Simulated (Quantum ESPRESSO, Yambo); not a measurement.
Two runs on BaO2 (Cmmm).

```
Ba O
1.0
     1.93770   -3.96047    0.00000
     1.93770    3.96047    0.00000
     0.00000    0.00000    3.66374
Ba O
1 2
Direct
  0.00000 0.00000 0.00000
  0.40385 0.59615 0.50000
  0.59615 0.40385 0.50000
```

The cell and positions are those that the Materials Project relaxed with its own functionals (PBE, PBE+U or r2SCAN), kept fixed. Spin-orbit coupling is left out unless a run names it.

The first (Yambo, G0W0 on LDA, norm-conserving files, 4×4×4 mesh, 79 bands, screening to 115.6 eV, Godby-Needs plasmon pole) moved the gap on the mesh from 2.21 eV to 4.03 eV.

What gap does the second give (Yambo, G0W0 on LDA, norm-conserving files, 4×4×4 mesh, 178 bands, screening to 176.9 eV, Godby-Needs plasmon pole)?

4.12 eV, that is +0.09 eV from the first. More bands and a higher cutoff deepen the correlation part, unequally for the two edges.

In the G0W0 run levels were corrected at 2 k points alone, so a gap called «on the mesh» is the least over those, and an edge elsewhere would be missed.

The 4×4×4 mesh is coarse for this cell, which bears on the long-range parts of exchange and screening.

Wall times in the study that this comes from, which may hold more runs than are used here (LDA, BaO2, 3 atoms, cutoff 72 Ry), all on 4 MPI ranks of Arm Neoverse V2, shared host:

| program | run | k-mesh | bands | wall time |
| --- | --- | --- | --- | --- |
| Quantum ESPRESSO's pw.x | SCF | 6×6×6 | – | 11 s |
| Quantum ESPRESSO's pw.x | states at fixed density | 4×4×4 | 178 | 33 s |

Each time is that of one step. Some steps read the files of earlier runs, which need not all be listed here.

[Paths, hosts, dates, memory and timing lines, banners, echoed tables and standing remarks are left out of the program output.]

[Logs are printed without paths, hosts, clocks, repeated set-up lines and the standing remarks that a program may print on its own settings, such as how far it seeks lower states.]

[Runs of the session that timed out or met a known fault of the program may be left out.]

[Hosts, paths, dates, database ids (printed as entryN), source tags and the programs' standing remarks are cut or masked in the printed files.]

[This study's Quantum ESPRESSO runs used version 7.5.]
